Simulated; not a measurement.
## ZnS (F-43m): Cl_S, q = −1

Aim: the structure, spin and electronic states of Cl_S in ZnS (F-43m) with charge −1. The model is a cell of 54 host atoms with 1 S taken out and 1 Cl put in.

Main program and level: unnamed code; plane-wave PAW DFT, r2SCAN; relaxation and single points of a defect supercell at fixed charge in a uniform background.

### 1. The structure

The cell holds 54 atoms: 27 Zn, 26 S and 1 Cl. Its edges and angles: a = 11.435 Å, b = 11.435 Å, c = 11.435 Å, α = 60.0°, β = 60.0°, γ = 60.0°. It derives from ZnS (space group F-43m). Nearest the centre at fractional (0.250, 0.583, 0.583): Cl10 at 0.00 Å, Zn35 at 2.33 Å, Zn17 at 2.33 Å, Zn29 at 2.33 Å, Zn33 at 2.33 Å, S16 at 3.81 Å, S12 at 3.81 Å, S52 at 3.81 Å. The cell carries charge −1.

Coordinates:

```xyz
54
Lattice="0.0000 8.0855 8.0855 8.0855 0.0000 8.0855 8.0855 8.0855 0.0000" Properties=species:S:1:pos:R:3 pbc="T T T"
Zn    0.0000    0.0000    0.0000
S     4.0427    4.0427    4.0427
Zn    2.6952    2.6952    0.0000
S     6.7379    6.7379    4.0427
Zn    5.3903    5.3903    0.0000
S     9.4331    9.4331    4.0427
Zn    2.6952    0.0000    2.6952
S     6.7379    4.0427    6.7379
Zn    5.3903    2.6952    2.6952
Cl    9.4331    6.7379    6.7379
Zn    8.0855    5.3903    2.6952
S    12.1282    9.4331    6.7379
Zn    5.3903    0.0000    5.3903
S     9.4331    4.0427    9.4331
Zn    8.0855    2.6952    5.3903
S    12.1282    6.7379    9.4331
Zn   10.7806    5.3903    5.3903
S    14.8234    9.4331    9.4331
Zn    0.0000    2.6952    2.6952
S     4.0427    6.7379    6.7379
Zn    2.6952    5.3903    2.6952
S     6.7379    9.4331    6.7379
Zn    5.3903    8.0855    2.6952
S     9.4331   12.1282    6.7379
Zn    2.6952    2.6952    5.3903
S     6.7379    6.7379    9.4331
Zn    5.3903    5.3903    5.3903
S     9.4331    9.4331    9.4331
Zn    8.0855    8.0855    5.3903
S    12.1282   12.1282    9.4331
Zn    5.3903    2.6952    8.0855
S     9.4331    6.7379   12.1282
Zn    8.0855    5.3903    8.0855
S    12.1282    9.4331   12.1282
Zn   10.7806    8.0855    8.0855
S    14.8234   12.1282   12.1282
Zn    0.0000    5.3903    5.3903
S     4.0427    9.4331    9.4331
Zn    2.6952    8.0855    5.3903
S     6.7379   12.1282    9.4331
Zn    5.3903   10.7806    5.3903
S     9.4331   14.8234    9.4331
Zn    2.6952    5.3903    8.0855
S     6.7379    9.4331   12.1282
Zn    5.3903    8.0855    8.0855
S     9.4331   12.1282   12.1282
Zn    8.0855   10.7806    8.0855
S    12.1282   14.8234   12.1282
Zn    5.3903    5.3903   10.7806
S     9.4331    9.4331   14.8234
Zn    8.0855    8.0855   10.7806
S    12.1282   12.1282   14.8234
Zn   10.7806   10.7806   10.7806
S    14.8234   14.8234   14.8234
```

Known beforehand: the electronic dielectric constant, 6.09, and the static one, 9.21, computed on the host (DFPT, PBEsol, on the r2SCAN cell), and a cell off the functional's own equilibrium shifts the ionic part.

The cell's shortest repeat is 11.4 Å.

The run is spin-polarised, with the moment locked to 2 μB.

### 2. Relaxation, r2SCAN

Random displacements of about 0.05 Å break the site symmetry at the start, so that the relaxation can reach a distorted minimum if there is one. Forces are taken at one point at (¼, ¼, ¼). The cell holds 1 electron more than the neutral one, with a uniform background that keeps it neutral on the whole. The moment is locked at 2 μB to get this spin state; other moments, where tried, are runs of their own.

qm1_M2.relax/input.yaml

```yaml
crystal:
  lattice:
    - [0.0, 2.69516123, 2.69516123]
    - [2.69516123, 0.0, 2.69516123]
    - [2.69516123, 2.69516123, 0.0]
  atoms:
    - { symbol: Zn, position: [0.0, 0.0, 0.0] }
    - { symbol: S, position: [0.75, 0.75, 0.75] }
  supercell: [3, 3, 3]
  defects: [{ substitution: { at: 9, symbol: Cl } }]
total_charge: -1
basis:
  ecutwfc: 500
  xc_grid: 2
hamiltonian:
  xc: r2scan
  pseudopotentials: { kind: paw, paw: { folder: soft_1 } }
kpoints:
  mp_grid: { grid: [1, 1, 1], shift: [0.25, 0.25, 0.25] }
magnetization:
  spin_polarized: true
  initial_magnetization: 2
  spin_locking: { lock_magnetization: hard }
scf:
  occupations: { method: fixed }
  max_iter: 100
output:
  forces: true
  charged_corrections: { epsilon: 6.09, static_epsilon: 9.21 }
relax:
  f_tol: 0.02
  max_steps: 80
  random_displacement: { amplitude: 0.05, seed: 7729 }
checkpoint:
  write: "../qm1_M2.relax.run"
  compress: false
  write_wavefunctions: true
  write_every: 100000
```

Launch:

```console
dft run input.yaml --threads 4 --pin off --max-ram 15073MiB --backend cpu --events-out ev --progress --plain --runs-dir out
```

Numbers of over 12 decimals in the logs are rounded to 6 here.

Output:

```text
[... repeated set-up lines and file paths are left out, and long positions are rounded to six places ...]
Warning: This run holds its total moment fixed (magnetization.spin_locking.lock_magnetization: hard) and mixes its density by anderson or broyden (scf.mixing.algorithm, typed or taken by auto). [...]
Engine: dft, aarch64-unknown-linux-gnu
Pseudopotentials: kind: paw
Pseudopotential: Zn, paw, valence charge 12, recommended cutoff 500 eV (meta_gga), soft_1/Zn.paw
Pseudopotential: S, paw, valence charge 6, recommended cutoff 500 eV (meta_gga), soft_1/S.paw
Pseudopotential: Cl, paw, valence charge 7, recommended cutoff 500 eV (meta_gga), soft_1/Cl.paw
Functional definition: r2SCAN
  parameter k0 = 0.174
  parameter k1 = 0.065
  parameter a1 = 4.9479
  exchange = r2scan_x(k0 = k0, k1 = k1, a1 = a1)
  correlation = r2scan_c
Crystal: 54 atoms, lattice volume = 1057.178 Å³
Basis set: ecut = 500 eV, 26813 PW (Γ), exchange–correlation on 180×180×180 points (8 copies of the dense FFT grid, shifted against one another)
Bands: 299, of which v1, the nominal top of the filled ones, is band 244 counted from 1 (243 counted from 0)
Symmetry: 1 space group operations
k-points: 1
Non-local potential: Zn, projectors of the file, l = 0: 2, l = 1: 2, l = 2: 3, l = 3: 1
Non-local potential: S, projectors of the file, l = 0: 2, l = 1: 2, l = 2: 1
Non-local potential: Cl, projectors of the file, l = 0: 2, l = 1: 2, l = 2: 1
PAW form: soft (Blöchl's): semilocal exchange-correlation on the pseudo side does not see the compensation charge
PAW frozen core: Zn, regenerated for the run's functional (the file was generated under x = pbe(κ = 0.804, μ = 0.219515), c = pbe(β = 0.066725))
PAW frozen core: S, regenerated for the run's functional (the file was generated under x = pbe(κ = 0.804, μ = 0.219515), c = pbe(β = 0.066725))
PAW frozen core: Cl, regenerated for the run's functional (the file was generated under x = pbe(κ = 0.804, μ = 0.219515), c = pbe(β = 0.066725))
PAW one-centre angular grid: Zn, 590 points (default); XC on 160 Gauss nodes
PAW one-centre angular grid: S, 302 points (default); XC on 160 Gauss nodes
PAW one-centre angular grid: Cl, 302 points (default); XC on 160 Gauss nodes
Initial density: superposition of atomic densities (chi_scale 0.1, normalization cell, long waves kept (reshape's long-wave potential 0.22 eV rms))
Starting moments: Σ|m| = 2 μB on 54 of 54 sites
Initial wavefunctions: pseudopotential atomic-orbital guess
Functional: x = r2scan, c = r2scan; τ floored in thin density (d = 2e-4 eV/Å³)
SCF iter   1: F=—  HF=-114470.279550 eV  |F-HF|=—  |Δ(HF+E_count)|=         —  Δρ=2.65e-2 (↑2.26e-2 ↓2.65e-2)  dr2=2.57e1  dr2_τ=1.37e-1  dr2_m=6.56e-2  M=2.000 μB ∫|m|=2.000 μB  β_m=1.20  ethr=3.10e-3  ⟨swp⟩=5.0  Hψ=2216  notcnv=0  defer=88
preconditioner: auto → Resta (q_TF=auto, 2.398 Å⁻¹)  ε∞=5.5  [insulator: Δε(μ)=0.169 eV  Ē_g=11.911 eV  n_scr=258 (ndim 8)  ℏωp=25.2 eV  f_vac=0.000  ε∞_Penn≈5.5]
spin=Collinear: Resta preconditioning applied to the charge; magnetization (m = ρ↑ − ρ↓) channel mixes plain (no charge-response kernel on spin).
SCF iter   2: F=—  HF=-114467.757887 eV  |F-HF|=—  |Δ(HF+E_count)|=    2.52e0  Δρ=1.49e-2 (↑1.49e-2 ↓1.48e-2)  dr2=1.13e1  dr2_τ=1.31e-2  dr2_m=1.52e-3  M=2.000 μB ∫|m|=2.058 μB  β_m=1.20  ethr=3.10e-3  ⟨swp⟩=2.5  Hψ=1156  notcnv=0  defer=97  κ⁻¹=1.0e0(r=1)
SCF iter   3: F=—  HF=-114466.408158 eV  |F-HF|=—  |Δ(HF+E_count)|=    1.35e0  Δρ=5.31e-3 (↑5.31e-3 ↓5.12e-3)  dr2=1.19e0  dr2_τ=3.92e-3  dr2_m=9.94e-3  M=2.000 μB ∫|m|=2.129 μB  β_m=1.20  ethr=2.32e-3  ⟨swp⟩=3.5  Hψ=1349  notcnv=0  defer=104  κ⁻¹=4.3e-2(r=2)
SCF iter   4: F=—  HF=-114466.365593 eV  |F-HF|=—  |Δ(HF+E_count)|=   4.26e-2  Δρ=3.13e-3 (↑3.04e-3 ↓3.13e-3)  dr2=3.65e-1  dr2_τ=1.52e-3  dr2_m=2.27e-3  M=2.000 μB ∫|m|=2.131 μB  β_m=1.20  ethr=2.43e-4  ⟨swp⟩=3.5  Hψ=1060  notcnv=0  defer=106  κ⁻¹=1.1e-2(r=3)
SCF iter   5: F=—  HF=-114466.390139 eV  |F-HF|=—  |Δ(HF+E_count)|=   2.45e-2  Δρ=1.55e-3 (↑1.53e-3 ↓1.55e-3)  dr2=9.66e-2  dr2_τ=4.33e-4  dr2_m=1.39e-3  M=2.000 μB ∫|m|=2.127 μB  β_m=1.20  ethr=7.48e-5  ⟨swp⟩=2.5  Hψ=1076  notcnv=0  defer=106  κ⁻¹=5.5e-3(r=4)
SCF iter   6: F=—  HF=-114466.406603 eV  |F-HF|=—  |Δ(HF+E_count)|=   1.65e-2  Δρ=6.51e-4 (↑6.06e-4 ↓6.51e-4)  dr2=1.07e-2  dr2_τ=6.28e-5  dr2_m=2.28e-4  M=2.000 μB ∫|m|=2.133 μB  β_m=1.20  ethr=1.98e-5  ⟨swp⟩=3.5  Hψ=999  notcnv=0  defer=106  κ⁻¹=6.5e-4(r=5)
SCF iter   7: F=—  HF=-114466.407875 eV  |F-HF|=—  |Δ(HF+E_count)|=   1.27e-3  Δρ=4.64e-4 (↑4.64e-4 ↓4.50e-4)  dr2=5.93e-3  dr2_τ=2.90e-5  dr2_m=2.54e-5  M=2.000 μB ∫|m|=2.133 μB  β_m=1.20  ethr=2.20e-6  ⟨swp⟩=2.0  Hψ=749  notcnv=0  defer=106  κ⁻¹=8.5e-5(r=6)
SCF iter   8: F=—  HF=-114466.409561 eV  |F-HF|=—  |Δ(HF+E_count)|=   1.69e-3  Δρ=1.20e-4 (↑1.20e-4 ↓1.16e-4)  dr2=4.63e-4  dr2_τ=3.35e-6  dr2_m=1.46e-5  M=2.000 μB ∫|m|=2.133 μB  β_m=1.20  ethr=1.22e-6  ⟨swp⟩=2.0  Hψ=1090  notcnv=0  defer=106  κ⁻¹=1.9e-5(r=7)
SCF iter   9: F=—  HF=-114466.409981 eV  |F-HF|=—  |Δ(HF+E_count)|=   4.20e-4  Δρ=8.47e-5 (↑8.47e-5 ↓8.38e-5)  dr2=1.90e-4  dr2_τ=7.66e-7  dr2_m=1.17e-6  M=2.000 μB ∫|m|=2.132 μB  β_m=1.20  ethr=9.49e-8  ⟨swp⟩=2.0  Hψ=990  notcnv=0  defer=106  κ⁻¹=3.9e-6(r=8)
SCF iter  10: F=—  HF=-114466.410094 eV  |F-HF|=—  |Δ(HF+E_count)|=   1.13e-4  Δρ=4.91e-5 (↑4.91e-5 ↓4.83e-5)  dr2=6.97e-5  dr2_τ=2.81e-7  dr2_m=1.13e-6  M=2.000 μB ∫|m|=2.131 μB  β_m=1.20  ethr=3.90e-8  ⟨swp⟩=2.0  Hψ=961  notcnv=0  defer=106  κ⁻¹=2.1e-6(r=8)
SCF iter  11: F=—  HF=-114466.410104 eV  |F-HF|=—  |Δ(HF+E_count)|=   9.75e-6  Δρ=1.54e-5 (↑1.54e-5 ↓1.43e-5)  dr2=8.31e-6  dr2_τ=4.74e-8  dr2_m=1.42e-7  M=2.000 μB ∫|m|=2.131 μB  β_m=1.20  ethr=2.05e-9  ⟨swp⟩=3.0  Hψ=2377  notcnv=0  κ⁻¹=5.3e-6(r=8)
SCF iter  12: F=-114466.410100 eV  HF=-114466.410099 eV  |F-HF|=1.18e-6  |Δ(HF+E_count)|=   5.42e-6  Δρ=9.85e-6 (↑9.85e-6 ↓9.75e-6)  dr2=3.47e-6  dr2_τ=1.66e-8  dr2_m=1.39e-8  M=2.000 μB ∫|m|=2.131 μB  ethr=1.70e-9  ⟨swp⟩=3.5  Hψ=1583  notcnv=0
SCF 1 converged in 12 iterations: F = -114466.410100 eV  dr2 = 3.47e-6
  greatest PAW one-centre occupation: 0.985 electrons in one spin orbital (limit 2), on the Zn atom at site 16 (counted from 0), in its partial waves of l = 2
relax step   1: F+E_penalty+E_count = -114466.41009981 eV  Δ(F+E_penalty+E_count) = +0.000e0 eV  max|allowed force component| = 1.251e0 eV/Å  Δτ_max = 0.0000 Å  (12 SCF iters, dr2 threshold 1.00e-5 eV, accepted)
[... the SCF cycles and remarks between the steps are left out from here to the last step ...]
[...]
SCF iter   5: F=—  HF=-114467.354037 eV  |F-HF|=—  |Δ(HF+E_count)|=   6.53e-4  Δρ=1.20e-5 (↑1.15e-5 ↓1.20e-5)  dr2=6.51e-6  dr2_τ=1.36e-8  dr2_m=3.48e-8  M=2.000 μB ∫|m|=2.129 μB  β_m=1.20  ethr=2.73e-9  ⟨swp⟩=2.0  Hψ=581  notcnv=0  defer=99  κ⁻¹=1.3e-3(r=4)
SCF iter   6: F=—  HF=-114467.354038 eV  |F-HF|=—  |Δ(HF+E_count)|=   1.39e-6  Δρ=3.81e-6 (↑3.43e-6 ↓3.81e-6)  dr2=7.75e-7  dr2_τ=2.74e-9  dr2_m=2.00e-8  M=2.000 μB ∫|m|=2.129 μB  β_m=1.20  ethr=1.33e-9  ⟨swp⟩=2.0  Hψ=987  notcnv=0  defer=99  κ⁻¹=1.5e-4(r=5)
SCF iter   7: F=—  HF=-114467.354038 eV  |F-HF|=—  |Δ(HF+E_count)|=   1.02e-7  Δρ=2.51e-6 (↑2.51e-6 ↓2.49e-6)  dr2=2.93e-7  dr2_τ=6.25e-10  dr2_m=6.02e-10  M=2.000 μB ∫|m|=2.129 μB  β_m=1.20  ethr=1.59e-10  ⟨swp⟩=2.0  Hψ=974  notcnv=0  defer=99  κ⁻¹=5.8e-5(r=6)
SCF iter   8: F=—  HF=-114467.354038 eV  |F-HF|=—  |Δ(HF+E_count)|=   3.76e-8  Δρ=1.08e-6 (↑1.05e-6 ↓1.08e-6)  dr2=3.63e-8  dr2_τ=2.14e-10  dr2_m=1.07e-9  M=2.000 μB ∫|m|=2.129 μB  β_m=1.20  ethr=2.05e-11  ⟨swp⟩=3.0  Hψ=2138  notcnv=0  κ⁻¹=1.6e-5(r=7)
SCF iter   9: F=-114467.354038 eV  HF=-114467.354038 eV  |F-HF|=4.42e-9  |Δ(HF+E_count)|=   2.02e-8  Δρ=5.73e-7 (↑5.69e-7 ↓5.73e-7)  dr2=1.24e-8  dr2_τ=4.49e-11  dr2_m=6.78e-11  M=2.000 μB ∫|m|=2.129 μB  ethr=7.45e-12  ⟨swp⟩=3.5  Hψ=1663  notcnv=0
SCF 6 converged in 9 iterations: F = -114467.354038 eV  dr2 = 1.24e-8
relax step   6: F+E_penalty+E_count = -114467.35403844 eV  Δ(F+E_penalty+E_count) = -4.661e-4 eV  max|allowed force component| = 1.211e-2 eV/Å  Δτ_max = 0.0088 Å  (9 SCF iters, accepted)
NSCF: frozen V_eff on 1 k-points
the search or the solves at the SCF's close may have found levels that the self-consistency loop had missed (the run counts none). By its estimate they hold under 1e-12 electrons; where the run keeps them, the occupations were computed again with them
the band table was solved once a step of the walk had ended and its energy, with any forces and stress, was formed, with the checks that follow a solve (2614 applications of the Hamiltonian). They found nothing against the state; [...]
iter 1 solved again at ethr=2.54e-12 eV; its pass at ethr=3.10e-3 eV (dr2=1.24e-8 eV) is discarded
SCF iter   1: F=—  HF=-114467.354038 eV  |F-HF|=—  |Δ(HF+E_count)|=         —  Δρ=5.73e-7 (↑5.68e-7 ↓5.73e-7)  dr2=1.24e-8  dr2_τ=4.47e-11  dr2_m=6.87e-11  M=2.000 μB ∫|m|=2.129 μB  β_m=1.20  ethr=2.54e-12  ⟨swp⟩=2.0  Hψ=2146  notcnv=0
SCF iter   2: F=-114467.354038 eV  HF=-114467.354038 eV  |F-HF|=3.33e-9  |Δ(HF+E_count)|=   2.42e-9  Δρ=4.43e-7 (↑4.43e-7 ↓4.39e-7)  dr2=7.80e-9  dr2_τ=2.42e-11  dr2_m=5.03e-12  M=2.000 μB ∫|m|=2.129 μB  ethr=2.54e-12  ⟨swp⟩=2.0  Hψ=1094  notcnv=0
SCF 7 converged in 2 iterations: F = -114467.354038 eV  dr2 = 7.80e-9
NSCF: frozen V_eff on 1 k-points
the band table was solved once a step of the walk had ended and its energy, with any forces and stress, was formed, with the checks that follow a solve (1810 applications of the Hamiltonian). They found nothing against the state; [...]
SCF converged after 2 iterations
Stability not checked: this state was not tested for a lower state beside it, because the mixer in use, unlike msr1, does not test its closes by its own steps (another_mixer; see scf.mixing.algorithm and scf.lower_state_search)
Magnetization: 2.0000 μB (245.0000 up, 243.0000 down)
Absolute magnetization: 2.1570 μB (∫|ρ↑−ρ↓|, with the PAW one-centre terms)
Spin contamination: 0.0022 ħ² per cell (⟨S²⟩ above its minimum at these occupations)
Per-site moments (μB) at R_I (Å): [(0.010216, 0.960191), (0.016650, 0.959195), (0.00510518, 0.956576), [... 51 left out ...]
Free energy (F): -114467.354038 eV
Harris-Foulkes:  -114467.354038 eV  (|F-HF|=3.33e-9)
Internal energy: -114467.354038 eV  (E = F + TS)
E sigma→0 (E₀):  -114467.354038 eV
Fermi energy:    8.945095 (↑ 9.196536, ↓ 5.512983) eV
--- Per-component energies (eV) ---
  E_band       = -37.452077
  E_kinetic    = 6874.206858
  E_local      = -61393.567878  (includes V_loc(G=0)·N_el)
  E_nonlocal   = 23245.023773
  E_hartree    = 23473.033225
  E_xc         = -4187.783309
  E_vxc        = -3848.142795  (∫ρ·V_xc dr)
  E_paw        = -68452.779959  (= ΣΔE_a)
  E_vpaw       = -12048.487293  (= ΣTr[D̂ρ^β])
  E_aug_tail   = 0.001901  (compensation charges beyond the density's cutoff)
  E_vtau       = 187.446952  (kinetic-family band-sum trace: ∫τ·v_τ [+ j·A + Jᵃ·Aᵃ] dr)
  E_ewald      = -34017.567653
  E_core_change = -7.920997  (= ΣΔE_core)
  E_smearing   = -0.000000  (= −TS)
  E_closure    = -0.000000  (closes the sum)
  E_deformation_potential = -11.904379  (in the stress; not in F)
  Σ components = -114467.354038   (vs F -114467.354038, Δ=0.00e0)
--- Forces (eV/Å), atoms counted from 1 ---
  atom   1  Zn     0.00283035     0.00037260     0.00072936
  atom   2  S     -0.00231848     0.00051075     0.00435973
  [... 7 atoms left out ...]
  atom  10  Cl    -0.00147932    -0.00229847    -0.00875138
  [... 1 atom left out ...]
  atom  12  S     -0.00498444    -0.00617624    -0.00532776
  [... 3 atoms left out ...]
  atom  16  S     -0.00458299    -0.00259314    -0.00794343
  atom  17  Zn    -0.00164796     0.00153558     0.00254425
  [... 10 atoms left out ...]
  atom  28  S     -0.00567633    -0.00406341    -0.00562597
  atom  29  Zn     0.00072779    -0.00243862     0.00322193
  [... 3 atoms left out ...]
  atom  33  Zn     0.00047055    -0.00047484    -0.00071044
  [... 1 atom left out ...]
  atom  35  Zn     0.00355717     0.00095186     0.00317461
  [... 12 atoms left out ...]
  atom  48  S     -0.00099169     0.00367310    -0.00159130
  [... 3 atoms left out ...]
  atom  52  S     -0.00456982    -0.00105750     0.00142747
  [... 2 atoms left out ...]
  max |Σ_I F_I| component: 8.80e-4 eV/Å
--- Charged-cell corrections in eV (Makov–Payne, q = -1.000 e, ε = 9.210) ---
  F (periodic)     = -114467.354038  (uncorrected; the corrections below are reported, never added to it)
  E_corr1          = +0.221642  (monopole, q²α_M/2εL)
  F Makov-Payne    = -114467.132396  (F + E_corr1; no measured alignment; for a localised charge, not one spread in a band: unchecked)
  no potential alignment in this run, which stands beside a crystal: run the host's input off dft write-host-input, and read the two finished runs by dft place-levels (neither reads a slab, a wire or a sheet, whose cell leaves a vacuum)
--- Band table (eV) ---
  k-point 0 ↑: bands = ["-10.6776", "-8.0668", "-7.6984", "-7.5179", [... 291 left out ...] "12.8389", "12.8390", "12.9506", "12.9510"]
  k-point 0 ↓: bands = ["-10.5906", "-8.0325", "-7.6630", "-7.4820", [... 291 left out ...] "12.9087", "12.9091", "13.0119", "13.0123"]
--- Relaxed structure (6 steps of the walk, 6 accepted, 0 SCFs on fresh bases) ---
  F+E_penalty+E_count = -114467.35403844 eV   max|allowed force component| = 1.211e-2 eV/Å
  atoms:
    - { symbol: Zn, position: [0.000189, -0.000674, -0.001461] }
    - { symbol: S, position: [0.248719, 0.249831, 0.248991] }
    [... 7 atoms left out ...]
    - { symbol: Cl, position: [0.253453, 0.587146, 0.585595] }
    [... 1 atom left out ...]
    - { symbol: S, position: [0.249524, 0.583388, 0.919109] }
    [... 3 atoms left out ...]
    - { symbol: S, position: [0.249535, 0.920072, 0.582568] }
    - { symbol: Zn, position: [-0.015532, 0.672198, 0.671395] }
    [... 10 atoms left out ...]
    - { symbol: S, position: [0.586183, 0.583440, 0.582560] }
    - { symbol: Zn, position: [0.338294, 0.318215, 0.671450] }
    [... 3 atoms left out ...]
    - { symbol: Zn, position: [0.338469, 0.672320, 0.317188] }
    [... 1 atom left out ...]
    - { symbol: Zn, position: [0.342913, 0.676768, 0.675837] }
    [... 12 atoms left out ...]
    - { symbol: S, position: [0.916337, 0.582349, 0.917072] }
    [... 3 atoms left out ...]
    - { symbol: S, position: [0.916319, 0.917899, 0.581631] }
    [... 2 atoms left out ...]
```

It took 7.9 min on 4 threads of Arm Neoverse V1, shared host; peak memory 4.9 GiB; 31 min of CPU time.

The steps of the relaxation:

| step | energy less that of the first step (eV) | largest force component (eV/Å) |
| --- | --- | --- |
| 1 | 0.0000 | 1.2515 |
| 2 | -0.6470 | 0.7115 |
| 3 | -0.9387 | 0.0803 |
| 4 | -0.9422 | 0.0362 |
| 5 | -0.9435 | 0.0290 |
| 6 | -0.9439 | 0.0121 |

The atoms that moved most (Å, from the sites as typed, ahead of the random displacement, the mean shift of all atoms taken out):

| atom | dx | dy | dz | length |
| --- | --- | --- | --- | --- |
| Zn35 | 0.158 | 0.158 | 0.159 | 0.275 |
| Zn33 | -0.082 | -0.082 | 0.087 | 0.145 |
| Zn29 | -0.081 | 0.086 | -0.082 | 0.144 |
| Zn17 | 0.086 | -0.080 | -0.081 | 0.142 |
| Cl10 | 0.052 | 0.053 | 0.059 | 0.095 |
| Zn7 | -0.018 | -0.018 | -0.023 | 0.034 |
| S16 | 0.024 | -0.003 | 0.024 | 0.034 |
| S28 | -0.003 | 0.024 | 0.024 | 0.034 |

The largest force component ends at 0.0121 eV/Å, within the tolerance of 0.02 eV/Å. The energy fell by 0.94 eV, counted from the randomly displaced start.

Neighbours of Cl10 at the end:

| atom | distance (Å) |
| --- | --- |
| Zn33 | 2.507 |
| Zn29 | 2.512 |
| Zn17 | 2.513 |
| Zn35 | 2.515 |
| S28 | 3.766 |
| S16 | 3.768 |
| S12 | 3.770 |
| S26 | 3.814 |
| S14 | 3.814 |
| S22 | 3.817 |
| S52 | 3.820 |
| S6 | 3.823 |
| S48 | 3.824 |

(Continued in part 2 of 2.)

[Logs are printed without paths, hosts, clocks, repeated set-up lines and the standing remarks that a program may print on its own settings, such as how far it seeks lower states.]

[Hosts, paths, dates, database ids (printed as entryN), source tags and the programs' standing remarks are cut or masked in the printed files.]

[A defect's name tells the site on which it was built; relaxed atoms can leave that site.]

[For some hosts the program warned that the k-mesh of the response run may be too coarse for force constants and the static dielectric constant; such warnings are not shown here.]
